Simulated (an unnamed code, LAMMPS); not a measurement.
**What do other settings change for amorphous 57SiO2-30PbO-13Na2O (mol %) (62 atoms)?**

Density of this cell: 5.43 g/cm³. The cell holds 62 atoms: 13 Si, 7 Pb, 6 Na and 36 O. Cell: a = 9.179 Å, b = 9.179 Å, c = 9.179 Å, α = 90.0°, β = 90.0°, γ = 90.0°. 62 atoms (13 Si, 7 Sr, 6 Na, 36 O) placed at random at 3.72 g/cm³, melted at 5000 K for 10 ps at fixed volume with the Morse and Coulomb pair potential with partial charges (Pedone, Malavasi, Menziani, Cormack and Segre, J. Phys. Chem. B 110, 11780 (2006)). Quenched from 5000 K to 300 K at 10 K/ps and fixed volume, held 5 ps, then minimised at fixed cell. Then Sr was replaced by Pb and the cell scaled by 1.008 (the potential has no terms for the new elements, so the cell is a start for a DFT relaxation).

Geometry: as in the input.

Reference run: Kohn-Sham DFT, PBE, PAW (set soft_2), plane waves (unnamed code), cutoff 420 eV, k-mesh 2×2×2, gaussian smearing of 0.05 eV.

```
r.m.s. force component                           : 0.9143 eV/Å
pressure                                         : 9.585 GPa
gap (highest filled to lowest empty level) : 3.138 eV
SCF cycles                                       : 9
time                                             : 35 s on 4 threads of AMD EPYC 9R14 (Zen 4), shared host
```

Q: Estimate how much each variant changes the results, and its time and memory.
- Γ point alone
- functional revPBE
- cutoff 600 eV
- dispersion D3(BJ)+ATM
- support functions low
- cutoff 200 eV
- functional RPBE
- scf.convergence.dr2_threshold = 1e-09

Differences are against the plane-wave reference (Kohn-Sham DFT, PBE, PAW (set soft_2), plane waves), whose r.m.s. force component is 0.914 eV/Å. Energies are set beside the reference only for runs with its functional, potentials and electron count. The program adds a Pulay correction for the finite basis to its stress, so pressure follows the cutoff otherwise than in a code without one. Times are for 4 threads of AMD EPYC 9R14 (Zen 4), shared host. The reference's time includes the DOS, ELF and grids, which some other runs skip.

| run | Δ force, r.m.s. (meV/Å) | share of r.m.s. force (%) | Δ energy (meV/atom) | Δ pressure (GPa) | Δ gap (eV) | cycles | time | host memory (GiB) |
| --- | --- | --- | --- | --- | --- | --- | --- | --- |
| reference | - | - | - | - | - | 9 | 35 s | 4.7 |
| Γ point alone | 23.0 | 2.52 | -2.01 | 0.003 | 0.265 | 9 | 5 s | 1.1 |
| functional revPBE | 38.3 | 4.19 | - | 2.88 | 0.0705 | 10 | 35 s | 4.7 |
| cutoff 600 eV | 0.468 | 0.0512 | -3.33 | 0.0041 | 4.0e-4 | 9 | 57 s | 6.7 |
| dispersion D3(BJ)+ATM | 6.12 | 0.67 | - | -2.39 | 0 | 9 | 34 s | 4.7 |
| support functions low | 0.72 | 0.0787 | -4.35 | 0.0019 | 0.001 | 12 | 69 s | 2.2 |
| cutoff 200 eV | 314 | 34.4 | 4776 | -0.536 | -0.081 | 11 | 14 s | 1.9 |
| functional RPBE | 51.6 | 5.64 | - | 3.81 | 0.0933 | 10 | 35 s | 4.6 |
| scf.convergence.dr2_threshold = 1e-09 | 0.016 | 0.0018 | 0 | 0 | 0 | 12 | 37 s | 4.6 |

Among the changes of functional, dispersion, potentials or spin set against this reference, functional RPBE moves the forces most, by 52 meV/Å r.m.s. (5.6 %). Among numerical settings the force difference runs from 0.016 meV/Å (scf.convergence.dr2_threshold = 1e-09) to 314 meV/Å (cutoff 200 eV). At 62 atoms the run with support functions low takes roughly 2.0 times the time of plane waves (whose run also made extra analyses, so the like-for-like ratio is larger), in 12 SCF cycles against 9. Differences between support functions and plane waves include what basis error the plane-wave run still has. 

[Logs are printed without paths, hosts, clocks, repeated set-up lines and the standing remarks that a program may print on its own settings, such as how far it seeks lower states.]

[Hosts, paths, dates, database ids (printed as entryN), source tags and the programs' standing remarks are cut or masked in the printed files.]
